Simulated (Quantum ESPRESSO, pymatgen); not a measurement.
## CdO (Monteponite): relaxed cells against the measured structure

The experiment: a structure determination of CdO (Monteponite) (doi:10.1007/s002690050229, 1999; from the Crystallography Open Database) gives coordinates of symmetry Fm-3m and, in the standard setting, a = 4.6963 Å, at room temperature. Of 1 other database entry left by a screen for date, conditions and known doubts (one for each paper, copies merged, outliers from papers on other subjects dropped), 1 agrees within 0.3 % on the edges; its volume differs by -0.1 %. The calculations give a static lattice, without the thermal and zero-point expansion that the measured cell holds, so a cell somewhat smaller than measured can be the better one. The base settings aren't converged: a higher cutoff moves the PBE volume by -0.4 %. How near does each level of theory come, and at what cost?

Program: Quantum ESPRESSO 7.5. Level of theory: plane-wave DFT, scalar-relativistic, without spin-orbit coupling; levels PBE, PBEsol, LDA, vdW-DF-cx, rev-vdW-DF2 and PBE-D3(BJ), program as each step says. Results are calculated unless marked as measured.

### Step 1. Starting point

The structure is cubic, space group Fm-3m (No. 225). Conventional cell: a = 4.696 Å, b = 4.696 Å, c = 4.696 Å, α = 90.00°, β = 90.00°, γ = 90.00°. Nearest to Cd lie 6 O at 2.35 Å. O has 6 Cd at 2.35 Å nearest. Farther neighbours and most contacts between anions are not listed.

### Step 2. PBE, the base run (Quantum ESPRESSO, GBRV 1.5 ultrasoft)

The work starts with PBE at the base settings of this series. The cutoff is 544 eV.

Contents of pw.in:

```
&control
  calculation = 'vc-relax'
  pseudo_dir = './'
  outdir = './tmp'
  disk_io = 'none'
  tstress = .true.
  tprnfor = .true.
  forc_conv_thr = 3.89e-04
  etot_conv_thr = 1.0e-4
  nstep = 60
/
&system
  ibrav = 0
  nat = 2
  ntyp = 2
  ecutwfc = 40
  ecutrho = 240
  occupations = 'smearing'
  smearing = 'fd'
  degauss = 0.00367
/
&electrons
  conv_thr = 1.0e-08
  mixing_beta = 0.4
  electron_maxstep = 120
/
&ions
/
&cell
  press_conv_thr = 0.15
/
ATOMIC_SPECIES
  Cd 112.414 cd_pbe_v1.uspp.F.UPF
  O 15.999 o_pbe_v1.2.uspp.F.UPF
CELL_PARAMETERS angstrom
  0.00000000 2.34815000 2.34815000
  2.34815000 0.00000000 2.34815000
  2.34815000 2.34815000 0.00000000
ATOMIC_POSITIONS crystal
  Cd 0.00000000 0.00000000 0.00000000
  O 0.50000000 0.50000000 0.50000000
K_POINTS automatic
  10 10 10 0 0 0
```

The run is started by

```
OMP_NUM_THREADS=1 mpirun -n 4 pw.x -nk 4 -in pw.in > pw.x.log
```

The program printed:

```text
Program PWSCF v.7.5 starts

     This program is part of the open-source Quantum ESPRESSO suite
     for quantum simulation of materials; please cite
         "P. Giannozzi et al., J. Phys.:Condens. Matter 21 395502 (2009);
         "P. Giannozzi et al., J. Phys.:Condens. Matter 29 465901 (2017);
         "P. Giannozzi et al., J. Chem. Phys. 152 154105 (2020);
          URL
     in publications or presentations arising from this work. More details at

     Parallel version (MPI & OpenMP), running on       4 processor cores
     Number of MPI processes:                 4
     Threads/MPI process:                     1

     MPI processes distributed on     1 nodes
     66790 MiB available memory on the printing compute node when the environment starts

     Current dimensions of program PWSCF are:
     Max number of different atomic species (ntypx) = 10
     Max number of k-points (npk) =  40000
     Max angular momentum in pseudopotentials (lmaxx) =  4
     Message from routine setup:
     using ibrav=0 with symmetry is DISCOURAGED, use correct ibrav instead

     K-points division:     npool     =       4
     Subspace diagonalization in iterative solution of the eigenvalue problem:
     a serial algorithm will be used

     G-vector sticks info
     --------------------
     sticks:   dense  smooth     PW     G-vecs:    dense   smooth      PW
     Sum         649     433    151                10969     5961    1139

     Using Slab Decomposition

     bravais-lattice index     =            0
     lattice parameter (alat)  =       6.2754  a.u.
     unit-cell volume          =     174.7447 (a.u.)^3
     number of atoms/cell      =            2
     number of atomic types    =            2
     number of electrons       =        18.00
     number of Kohn-Sham states=           13
     kinetic-energy cutoff     =      40.0000  Ry
     charge density cutoff     =     240.0000  Ry
     scf convergence threshold =      1.0E-08
     mixing beta               =       0.4000
     number of iterations used =            8  plain     mixing
     energy convergence thresh.=      1.0E-04
     force convergence thresh. =      3.9E-04
     press convergence thresh. =      1.5E-01
     Exchange-correlation= SLA  PW   PBE  PBE
                           (   1   4   3   4   0   0   0)
     nstep                     =           60

     celldm(1)=   6.275375  celldm(2)=   0.000000  celldm(3)=   0.000000
     celldm(4)=   0.000000  celldm(5)=   0.000000  celldm(6)=   0.000000

     crystal axes: (cart. coord. in units of alat)
               a(1) = (   0.000000   0.707107   0.707107 )
               a(2) = (   0.707107   0.000000   0.707107 )
               a(3) = (   0.707107   0.707107   0.000000 )

     reciprocal axes: (cart. coord. in units 2 pi/alat)
               b(1) = ( -0.707107  0.707107  0.707107 )
               b(2) = (  0.707107 -0.707107  0.707107 )
               b(3) = (  0.707107  0.707107 -0.707107 )

     PseudoPot. # 1 for Cd read from file:
     ./cd_pbe_v1.uspp.F.UPF
     Pseudo is Ultrasoft + core correction, Zval = 12.0
     Generated by new atomic code, or converted to UPF format
     Using radial grid of  889 points,  6 beta functions with:
                l(1) =   0
                l(2) =   0
                l(3) =   1
                l(4) =   1
                l(5) =   2
                l(6) =   2
     Q(r) pseudized with  6 coefficients,  rinner =    1.000   1.000   1.000
                                                       1.000   1.000

     PseudoPot. # 2 for O  read from file:
     ./o_pbe_v1.2.uspp.F.UPF
     Pseudo is Ultrasoft + core correction, Zval =  6.0
     Generated by new atomic code, or converted to UPF format
     Using radial grid of  737 points,  5 beta functions with:
                l(1) =   0
                l(2) =   0
                l(3) =   1
                l(4) =   1
[...]
Q(r) pseudized with  8 coefficients,  rinner =    0.900   0.900   0.900
                                                       0.900   0.900

     atomic species   valence    mass     pseudopotential
     Cd               12.00   112.41400     Cd( 1.00)
     O                 6.00    15.99900     O ( 1.00)

     48 Sym. Ops., with inversion, found

   Cartesian axes

     site n.     atom                  positions (alat units)
         1        Cd     tau(   1) = (   0.0000000   0.0000000   0.0000000  )
         2        O      tau(   2) = (   0.7071068   0.7071068   0.7071068  )

     number of k points=    47  Fermi-Dirac smearing, width (Ry)=  0.0037
     [... k-point list left out ...]

     Dense  grid:    10969 G-vectors     FFT dimensions: (  32,  32,  32)

     Smooth grid:     5961 G-vectors     FFT dimensions: (  25,  25,  25)

     Estimated max dynamical RAM per process >      22.84 MB

     Estimated total dynamical RAM >      83.31 MB

     Check: negative core charge=   -0.000001

     Initial potential from superposition of free atoms

     starting charge      17.5000, renormalised to      18.0000

     negative rho (up, down):  2.331E-02 0.000E+00
     Starting wfcs are   13 randomized atomic wfcs

     total cpu time spent up to now is        0.6 secs

     per-process dynamical memory:    21.5 Mb

[...]
Exchange-correlation= SLA  PW   PBE  PBE
                           (   1   4   3   4   0   0   0)

     celldm(1)=   6.275375  celldm(2)=   0.000000  celldm(3)=   0.000000
     celldm(4)=   0.000000  celldm(5)=   0.000000  celldm(6)=   0.000000

     crystal axes: (cart. coord. in units of alat)
               a(1) = (  -0.000000   0.718374   0.718374 )
               a(2) = (   0.718374  -0.000000   0.718374 )
               a(3) = (   0.718374   0.718374  -0.000000 )

     reciprocal axes: (cart. coord. in units 2 pi/alat)
               b(1) = ( -0.696017  0.696017  0.696017 )
               b(2) = (  0.696017 -0.696017  0.696017 )
               b(3) = (  0.696017  0.696017 -0.696017 )

     PseudoPot. # 1 for Cd read from file:
     ./cd_pbe_v1.uspp.F.UPF
     Pseudo is Ultrasoft + core correction, Zval = 12.0
     Generated by new atomic code, or converted to UPF format
     Using radial grid of  889 points,  6 beta functions with:
[...]
Q(r) pseudized with  6 coefficients,  rinner =    1.000   1.000   1.000
                                                       1.000   1.000

     PseudoPot. # 2 for O  read from file:
     ./o_pbe_v1.2.uspp.F.UPF
     Pseudo is Ultrasoft + core correction, Zval =  6.0
     Generated by new atomic code, or converted to UPF format
     Using radial grid of  737 points,  5 beta functions with:
                l(1) =   0
                l(2) =   0
                l(3) =   1
                l(4) =   1
                l(5) =   2
     Q(r) pseudized with  8 coefficients,  rinner =    0.900   0.900   0.900
                                                       0.900   0.900

     atomic species   valence    mass     pseudopotential
     Cd               12.00   112.41400     Cd( 1.00)
     O                 6.00    15.99900     O ( 1.00)

     48 Sym. Ops., with inversion, found

   Cartesian axes

     site n.     atom                  positions (alat units)
         1        Cd     tau(   1) = (  -0.0000000   0.0000000   0.0000000  )
         2        O      tau(   2) = (   0.7183736   0.7183736   0.7183736  )

     number of k points=    47  Fermi-Dirac smearing, width (Ry)=  0.0037
     [... k-point list left out ...]

     Dense  grid:    11575 G-vectors     FFT dimensions: (  32,  32,  32)

     Smooth grid:     6231 G-vectors     FFT dimensions: (  25,  25,  25)

     Estimated max dynamical RAM per process >      23.85 MB

     Estimated total dynamical RAM >      86.91 MB

     Check: negative core charge=   -0.000001

     Initial potential from superposition of free atoms

     starting charge      17.5000, renormalised to      18.0000

[...]
Starting wfcs are   13 randomized atomic wfcs

[...]
per-process dynamical memory:    28.5 Mb

     Self-consistent Calculation

[...]
c_bands:  2 eigenvalues not converged
[...]
total energy              =    -147.02456501 Ry
[...]
iteration #  6     ecut=    40.00 Ry     beta= 0.40
     Davidson diagonalization with overlap
     ethr =  3.71E-08,  avg # of iterations =  2.7

[...]
total cpu time spent up to now is        6.1 secs

     total energy              =    -147.02456697 Ry
     estimated scf accuracy    <       0.00000078 Ry

     iteration #  7     ecut=    40.00 Ry     beta= 0.40
     Davidson diagonalization with overlap
     ethr =  4.33E-09,  avg # of iterations =  3.5

[...]
total cpu time spent up to now is        6.2 secs

     total energy              =    -147.02456731 Ry
     estimated scf accuracy    <       0.00000004 Ry

     iteration #  8     ecut=    40.00 Ry     beta= 0.40
     Davidson diagonalization with overlap
     ethr =  2.09E-10,  avg # of iterations =  3.2

     negative rho (up, down):  2.332E-02 0.000E+00

     total cpu time spent up to now is        6.4 secs

     total energy              =    -147.02456736 Ry
     estimated scf accuracy    <          9.7E-09 Ry

     iteration #  9     ecut=    40.00 Ry     beta= 0.40
     Davidson diagonalization with overlap
     ethr =  5.37E-11,  avg # of iterations =  2.2

     negative rho (up, down):  2.332E-02 0.000E+00

     total cpu time spent up to now is        6.5 secs

     total energy              =    -147.02456737 Ry
     estimated scf accuracy    <          1.4E-09 Ry

     iteration # 10     ecut=    40.00 Ry     beta= 0.40
     Davidson diagonalization with overlap
     ethr =  7.71E-12,  avg # of iterations =  3.2

     negative rho (up, down):  2.332E-02 0.000E+00

     total cpu time spent up to now is        6.7 secs

     End of self-consistent calculation
     [... eigenvalues left out ...]
     the Fermi energy is     9.6192 ev

!    total energy              =    -147.02456737 Ry
     estimated scf accuracy    <          1.6E-11 Ry
     smearing contrib. (-TS)   =      -0.00004054 Ry
     internal energy E=F+TS    =    -147.02452683 Ry

     The total energy is F=E-TS. E is the sum of the following terms:
     one-electron contribution =     -17.74898046 Ry
     hartree contribution      =      26.39488372 Ry
     xc contribution           =     -46.73268359 Ry
     ewald contribution        =    -108.93774650 Ry

     convergence has been achieved in  10 iterations

     negative rho (up, down):  2.332E-02 0.000E+00

     Forces acting on atoms (cartesian axes, Ry/au):

     atom    1 type  1   force =     0.00000000    0.00000000    0.00000000
     atom    2 type  2   force =    -0.00000000   -0.00000000   -0.00000000

     Total force =     0.000000     Total SCF correction =     0.000000

     Computing stress (Cartesian axis) and pressure

     negative rho (up, down):  2.332E-02 0.000E+00
          total   stress  (Ry/bohr**3)                   (kbar)     P=        3.25
   0.00002207  -0.00000000   0.00000000            3.25       -0.00        0.00
  -0.00000000   0.00002207  -0.00000000           -0.00        3.25       -0.00
   0.00000000   0.00000000   0.00002207            0.00        0.00        3.25

     Message from routine punch:
     Nothing written, as per user request (disk_io='none')

     [... timings left out ...]
=------------------------------------------------------------------------------=
   JOB DONE.
=------------------------------------------------------------------------------=
```

Run time: 7.3 s. Hardware: 4 MPI ranks of Arm Neoverse V2, shared host; peak memory 0.29 GiB.

The steps of the relaxation:

| step | energy less that of the first step (eV) | largest force (eV/Å) | volume (Å³) |
| --- | --- | --- | --- |
| 1 | 0.0000 | 0.0000 | 25.89 |
| 2 | -0.0254 | 0.0000 | 26.84 |
| 3 | -0.0270 | 0.0000 | 27.12 |
| 4 | -0.0270 | 0.0000 | 27.15 |
| 5 | -0.0314 | 0.0000 | 27.15 |

| conventional cell, symmetrised | before | after | change |
| --- | --- | --- | --- |
| a (Å) | 4.696 | 4.771 | +1.6 % |
| b (Å) | 4.696 | 4.771 | +1.6 % |
| c (Å) | 4.696 | 4.771 | +1.6 % |
| volume (Å³/atom) | 12.95 | 13.58 | +4.9 % |

The relaxed structure:

```cif
data_structure
_symmetry_space_group_name_H-M 'P 1'
_symmetry_Int_Tables_number 1
_cell_length_a 3.3737
_cell_length_b 3.3737
_cell_length_c 3.3737
_cell_angle_alpha 60.000
_cell_angle_beta 60.000
_cell_angle_gamma 60.000
_cell_volume 27.15
loop_
_atom_site_label
_atom_site_type_symbol
_atom_site_fract_x
_atom_site_fract_y
_atom_site_fract_z
_atom_site_occupancy
Cd1 Cd 0.00000 0.00000 0.00000 1
O2 O 0.50000 0.50000 0.50000 1
```

Quantum ESPRESSO ends a cell relaxation with one calculation on a basis chosen anew, whose energy isn't comparable with those of the walk. The program keeps the symmetry of the start, so no distortion to lower symmetry was tested.

Conventional cell: a = 4.7711 Å (+1.59 %); volume 13.576 Å³ an atom.

The last calculation, on a fresh basis, leaves +0.33 GPa. That residue limits the comparison, and a cutoff test may show a larger error.

PBE: volume error +4.9 %.

### Step 3. PBEsol

PBEsol was built with lattice constants of solids in mind.

pw.in: that of step 2 with these lines changed.

```diff
@@ -32,4 +32,4 @@
 ATOMIC_SPECIES
-  Cd 112.414 cd_pbe_v1.uspp.F.UPF
-  O 15.999 o_pbe_v1.2.uspp.F.UPF
+  Cd 112.414 cd_pbesol_v1.uspp.F.UPF
+  O 15.999 o_pbesol_v1.2.uspp.F.UPF
 CELL_PARAMETERS angstrom
```

The program printed:

```text
[banner, memory and clock lines left out]
Program PWSCF v.7.5 starts

          URL

     Message from routine setup:
     using ibrav=0 with symmetry is DISCOURAGED, use correct ibrav instead

     G-vector sticks info

     bravais-lattice index     =            0
     lattice parameter (alat)  =       6.2754  a.u.
     unit-cell volume          =     174.7447 (a.u.)^3
     number of atoms/cell      =            2
[...]
Computing stress (Cartesian axis) and pressure

     negative rho (up, down):  2.238E-02 0.000E+00
          total   stress  (Ry/bohr**3)                   (kbar)     P=       -0.06
[...]
-0.00000000  -0.00000044  -0.00000000           -0.00       -0.06       -0.00
  -0.00000000  -0.00000000  -0.00000044           -0.00       -0.00       -0.06

     Message from routine punch:
     Nothing written, as per user request (disk_io='none')

     [... timings left out ...]
[key lines of the parts left out:]
!    total energy              =    -146.72001124 Ry
the Fermi energy is    10.2372 ev
convergence has been achieved in  10 iterations
```

It took 6 s on 4 MPI ranks; peak memory 0.28 GiB.

Conventional cell: a = 4.6996 Å (+0.07 %); volume 12.974 Å³ an atom.

PBEsol: volume error +0.2 %, against +4.9 % for PBE; the edges move by 1.50 % at most.

### Step 4. LDA

The local density approximation comes next; it usually gives cells that are too small.

pw.in: that of step 3 with these lines changed.

```diff
@@ -32,4 +32,4 @@
 ATOMIC_SPECIES
-  Cd 112.414 cd_pbesol_v1.uspp.F.UPF
-  O 15.999 o_pbesol_v1.2.uspp.F.UPF
+  Cd 112.414 cd_lda_v1.uspp.F.UPF
+  O 15.999 o_lda_v1.2.uspp.F.UPF
 CELL_PARAMETERS angstrom
```

The program printed:

```text
[banner, memory and clock lines left out]
Program PWSCF v.7.5 starts

          URL

     Message from routine setup:
     using ibrav=0 with symmetry is DISCOURAGED, use correct ibrav instead

     G-vector sticks info

     bravais-lattice index     =            0
     lattice parameter (alat)  =       6.2754  a.u.
     unit-cell volume          =     174.7447 (a.u.)^3
     number of atoms/cell      =            2
[...]
Computing stress (Cartesian axis) and pressure

     negative rho (up, down):  2.135E-02 0.000E+00
          total   stress  (Ry/bohr**3)                   (kbar)     P=       -1.83
[...]
-0.00000000  -0.00001243   0.00000000           -0.00       -1.83        0.00
  -0.00000000  -0.00000000  -0.00001243           -0.00       -0.00       -1.83

     Message from routine punch:
     Nothing written, as per user request (disk_io='none')

     [... timings left out ...]
[key lines of the parts left out:]
!    total energy              =    -146.81245914 Ry
the Fermi energy is    10.6080 ev
convergence has been achieved in  10 iterations
```

The job ended after 7.1 s (4 MPI ranks; peak memory 0.28 GiB).

Conventional cell: a = 4.6472 Å (-1.04 %); volume 12.546 Å³ an atom.

LDA: volume error -3.1 %, against +4.9 % for PBE; the edges move by 2.60 % at most.

### Step 5. vdW-DF-cx

vdW-DF-cx is a nonlocal functional that holds dispersion in the density itself; it runs on the PBE potentials.

pw.in: that of step 4 with these lines changed.

```diff
@@ -20,2 +20,3 @@
   degauss = 0.00367
+  input_dft = 'vdw-df-cx'
 /
@@ -32,4 +33,4 @@
 ATOMIC_SPECIES
-  Cd 112.414 cd_lda_v1.uspp.F.UPF
-  O 15.999 o_lda_v1.2.uspp.F.UPF
+  Cd 112.414 cd_pbe_v1.uspp.F.UPF
+  O 15.999 o_pbe_v1.2.uspp.F.UPF
 CELL_PARAMETERS angstrom
```

The program printed:

```text
[banner, memory and clock lines left out]
Program PWSCF v.7.5 starts

          URL

     IMPORTANT: XC functional enforced from input :
     Exchange-correlation= VDW-DF-CX
                           (   1   4  27   0   1   0   0)
     Any further DFT definition will be discarded
     Please, verify this is what you really want

     Message from routine setup:
     using ibrav=0 with symmetry is DISCOURAGED, use correct ibrav instead

[...]
-0.00000000   0.00000000   0.00000362           -0.00        0.00        0.53

     Message from routine punch:
     Nothing written, as per user request (disk_io='none')

     [... timings left out ...]
Note: The following floating-point exceptions are signalling: IEEE_UNDERFLOW_FLAG
Note: The following floating-point exceptions are signalling: IEEE_UNDERFLOW_FLAG
Note: The following floating-point exceptions are signalling: IEEE_UNDERFLOW_FLAG
Note: The following floating-point exceptions are signalling: IEEE_UNDERFLOW_FLAG
[key lines of the parts left out:]
!    total energy              =    -146.86913709 Ry
the Fermi energy is    10.1425 ev
convergence has been achieved in  10 iterations
```

Run time: 22 s. Hardware: 4 MPI ranks; peak memory 0.33 GiB; 88 s of CPU time.

Conventional cell: a = 4.7110 Å (+0.31 %); volume 13.069 Å³ an atom.

vdW-DF-cx: volume error +0.9 %, against +4.9 % for PBE; the edges move by 1.26 % at most.

[end of part 1 of 2]

[Logs are printed without paths, hosts, clocks, repeated set-up lines and the standing remarks that a program may print on its own settings, such as how far it seeks lower states.]

[Hosts, paths, dates, database ids (printed as entryN), source tags and the programs' standing remarks are cut or masked in the printed files.]

[Quantum ESPRESSO's closing line is left out.]
